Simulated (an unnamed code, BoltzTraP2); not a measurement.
# Band extrema and thermoelectric coefficients of BN, part 3 of 3

Aim: where do the bands of BN have their extrema, how heavy are electrons and holes, and what Seebeck coefficient follows?

unnamed code; DFT LDA, scalar-relativistic, plane waves, PAW.

So far. Step 8 (Curvature at the band edges): The refined gap is 3.957 eV, 79 meV under the value on the ground-state mesh, which misses an extremum. Step 9 (Boltzmann transport at constant relaxation time): The thermal density-of-states mass of electrons, 1.6 mₑ, agrees with 1.6 mₑ from the curvature and the valley count.

**10. BoltzTraP2**

A public code on the same bands checks the own sums.

This step: DFT LDA, scalar-relativistic, plane waves, PAW; rigid bands, constant relaxation time (BoltzTraP2 26.3.1).

On the command line:

```bash
$ btp2 -vv -n 2 interpolate -m 10 -e -0.14 -E 0.14 boltztrap.boltztrap
$ btp2 -vv -n 2 integrate interpolation.bt2 200:900:200
```

Numbers of over 12 decimals in the logs are rounded to 6 here.

Log:

```text
[... loader messages cut ...]
INFO    │ successfully loaded a VASP calculation
INFO    │ Fermi energy: 0.253692
INFO    │ Number of independent second-order linear response tensors: 2
INFO    │ Nvalence (before BANDANA) = 8.0
INFO    │ BANDANA output
INFO    │ 2 -0.080197 0.132339 True
INFO    │ 3 0.036690 0.180402 True
INFO    │ 4 0.328551 0.559309 True
INFO    │ Nvalence (after BANDANA chops off low and high lying bands) = 4.0
INFO    │ there are 344 irreducible k points in the input
INFO    │ 3440 irreducible k points have been requested
INFO    │ 12 unique rotations
INFO    │ 41280 total k points in the sphere
INFO    │ 3631 irreducible k points have been generated
INFO    │ the interpolation took 0.579 s
INFO    │ about to save the results to <dir>
INFO    │ saving the results took 0.0751 s
INFO    │ successfully loaded a BT2 calculation
INFO    │ Fermi energy: 0.253692
INFO    │ sucessfully loaded interpolation.bt2
INFO    │ rebuilding the bands took 0.314 s
INFO    │ computing the DOS took 0.202 s
INFO    │ smoothing the DOS took 0.000925 s
INFO    │ Temperatures: [200. 400. 600. 800.]
INFO    │ Fermi level from DFT: 0.253692
INFO    │ Refined Fermi level: 0.254356
INFO    │ Intrinsic chemical potential for each T: [0.2543561 0.2543561 0.2543561 0.2543561]
INFO    │ Chemical potentials: [-0.05670857 -0.05639196 -0.05607536 ...  0.53755951  0.53787611
INFO    │   0.53819272]
INFO    │ computing the FD moments took 1.02 s
INFO    │ trace output file: interpolation.trace
INFO    │ conductivity/seebeck output file: interpolation.condtens
INFO    │ Hall coefficient output file: interpolation.halltens
INFO    │ JSON output file: interpolation.btj
```

The job ended after 5.7 s (2 threads of Arm Neoverse V2, shared host; peak memory 0.4 GiB; 5.8 s of CPU time).

Resolved: 1.6 or more steps of the interpolation mesh to the thermal or Fermi wavevector, and some 400 points in the thermal shell; interpolated between the rows of .condtens and .halltens to the stated doping; y agrees with x. Transport, by row, the first 40 of 48 rows:

```csv
T (K),"doping (cm^-3, + holes)",mu - E_VBM (eV),S x (uV/K),S z (uV/K),sigma/tau x (1/(Ω m s)),sigma/tau z (1/(Ω m s)),kappa_e/tau x (W/(m K s)),kappa_e/tau z (W/(m K s)),"R_H xyz, B along z (cm³/C)",resolved by the mesh
200,-1.00e21,4.165,-32.4,-35.2,6.32e19,3.16e19,2.87e14,1.59e14,-0.00162,no
200,-3.00e20,4.052,-75.1,-74.5,1.93e19,1.02e19,8.49e13,4.74e13,-0.00603,no
200,-1.00e20,4,-136,-133.9,6.52e18,3.59e18,2.62e13,1.42e13,-0.0184,no
200,-3.00e19,3.966,-228.5,-225.7,1.94e18,1.08e18,7.23e12,4.04e12,-0.0613,no
200,-1.00e19,3.943,-320.6,-313.8,6.38e17,3.61e17,2.32e12,1.37e12,-0.186,no
200,-1.00e18,3.902,-518.2,-507.4,6.31e16,3.64e16,2.26e11,1.40e11,-1.88,no
200,1.00e18,0.0948,658,658.1,4.33e16,7.61e15,1.33e11,2.40e10,6.15,no
200,1.00e19,0.0548,459.8,459.9,4.33e17,7.60e16,1.34e12,2.41e11,0.615,no
200,3.00e19,0.0352,365.5,365.6,1.30e18,2.28e17,4.04e12,7.28e11,0.205,no
200,1.00e20,0.0122,262.8,263.1,4.34e18,7.60e17,1.37e13,2.47e12,0.0612,no
200,3.00e20,-0.0137,169.6,171.3,1.31e19,2.30e18,4.34e13,7.84e12,0.0201,no
200,1.00e21,-0.0624,75.6,77.7,4.31e19,7.71e18,1.77e14,3.16e13,0.00594,no
400,-1.00e21,4.16,-70.1,-67.8,6.13e19,3.19e19,5.60e14,2.92e14,-0.00163,no
400,-3.00e20,4.042,-133.3,-131.3,1.90e19,1.02e19,1.58e14,8.36e13,-0.006,no
400,-1.00e20,3.979,-212.9,-210.3,6.40e18,3.48e18,4.95e13,2.66e13,-0.0183,no
400,-3.00e19,3.928,-311.4,-308.2,1.92e18,1.05e18,1.44e13,7.76e12,-0.0611,no
400,-1.00e19,3.887,-404.6,-401.1,6.41e17,3.52e17,4.73e12,2.57e12,-0.183,no
400,-1.00e18,3.807,-602.4,-598.6,6.41e16,3.52e16,4.69e11,2.56e11,-1.84,no
400,1.00e18,0.2162,719.1,722.4,4.32e16,7.68e15,2.54e11,4.74e10,5.94,yes
400,1.00e19,0.1365,520.8,524,4.32e17,7.68e16,2.56e12,4.77e11,0.594,yes
400,3.00e19,0.0981,426.1,429.4,1.29e18,2.30e17,7.71e12,1.44e12,0.198,yes
400,1.00e20,0.0544,322.5,325.9,4.31e18,7.68e17,2.61e13,4.86e12,0.0592,yes
400,3.00e20,0.0102,228.2,231.9,1.29e19,2.31e18,8.14e13,1.52e13,0.0196,yes
400,1.00e21,-0.0554,128.3,132.7,4.25e19,7.71e18,3.05e14,5.74e13,0.00576,no
600,-1.00e21,4.15,-102.7,-98.4,6.05e19,3.14e19,8.04e14,4.04e14,-0.00159,no
600,-3.00e20,4.023,-178.3,-174.6,1.87e19,9.98e18,2.28e14,1.17e14,-0.00579,no
600,-1.00e20,3.946,-263.6,-259.9,6.31e18,3.39e18,7.32e13,3.80e13,-0.0177,no
600,-3.00e19,3.876,-364,-360.2,1.90e18,1.02e18,2.16e13,1.13e13,-0.0594,no
600,-1.00e19,3.817,-457.7,-453.8,6.33e17,3.42e17,7.15e12,3.74e12,-0.179,no
600,-1.00e18,3.697,-655.6,-651.7,6.33e16,3.42e16,7.10e11,3.72e11,-1.79,no
600,1.00e18,0.3473,755.2,760.9,4.25e16,7.71e15,3.75e11,7.32e10,5.76,yes
600,1.00e19,0.228,556.9,562.6,4.25e17,7.71e16,3.78e12,7.39e11,0.576,yes
600,3.00e19,0.1706,462.3,468,1.27e18,2.32e17,1.14e13,2.23e12,0.192,yes
600,1.00e20,0.1063,358.6,364.4,4.24e18,7.72e17,3.83e13,7.49e12,0.0575,yes
600,3.00e20,0.0435,264.3,270.3,1.27e19,2.32e18,1.18e14,2.31e13,0.0191,yes
600,1.00e21,-0.0411,162.8,169.7,4.18e19,7.74e18,4.25e14,8.40e13,0.00559,yes
800,-1.00e21,4.135,-132.2,-125,5.94e19,3.05e19,1.04e15,4.91e14,-0.00153,yes
800,-3.00e20,3.997,-214.6,-208.7,1.84e19,9.67e18,2.99e14,1.46e14,-0.00555,yes
800,-1.00e20,3.904,-302.5,-296.9,6.19e18,3.28e18,9.73e13,4.81e13,-0.017,yes
800,-3.00e19,3.815,-403.8,-398.3,1.86e18,9.89e17,2.89e13,1.43e13,-0.0572,yes
```

Where its mesh resolves the carriers it lies within 1 µV/K of the own sums, in the mean over directions.

**11. Outcome**

```
gap                                                      : 3.957 eV, indirect
valence-band maximum                                     : k = (0.03, 0.34, -0.27)
conduction-band minimum                                  : F
electron masses (mₑ)                                     : 0.218, 0.88, 2.57
electron valleys                                         : 3
hole masses (mₑ)                                         : 0.58, 0.614, 26
hole valleys                                             : 12
Seebeck coefficient at 300 K, n-type 1e19 cm⁻³ (x, y, z) : -367, -367, -366 µV/K
Seebeck coefficient at 300 K, p-type 1e19 cm⁻³ (x, y, z) : 496, 496, 497 µV/K
```

**Reading.** BN has an indirect gap of 3.96 eV at this level, from k = (0.03, 0.34, -0.27) to F, with conductivity masses of 0.49 mₑ (from the curvature) for electrons and 0.89 mₑ for holes. The conduction valley is strongly anisotropic: its heaviest mass is 12 times its lightest. BoltzTraP2 and the finer own interpolation differ by 0 µV/K in the median over 6 shared points, 0 at most. Between 1e17 and 1e18 cm⁻³ the Seebeck coefficient of holes falls by 198 µV/K, the (k/e) ln 10 = 198 µV/K a decade of a non-degenerate gas. At 300 K and 1e18 cm⁻³ the holes give a Lorenz number of 1.49e-8 V²/K², against 1.86e-8 for one parabolic band: bands that are flat along one direction or narrow against kT pull it down (1.49e-8 in two dimensions). Semilocal functionals usually give gaps that are too small, and light masses that are too light along with them. A valley off the symmetry points is so flat that its masses mean little at room temperature. Heavy hole masses rest on level differences of a few meV, which the changing plane-wave count disturbs at this cutoff; they can be off by a quarter.

[Launcher and loader lines and one remark on files are left out of these logs.]

[Logs are printed without paths, hosts, clocks, repeated set-up lines and the standing remarks that a program may print on its own settings, such as how far it seeks lower states.]

[Hosts, paths, dates, database ids (printed as entryN), source tags and the programs' standing remarks are cut or masked in the printed files.]
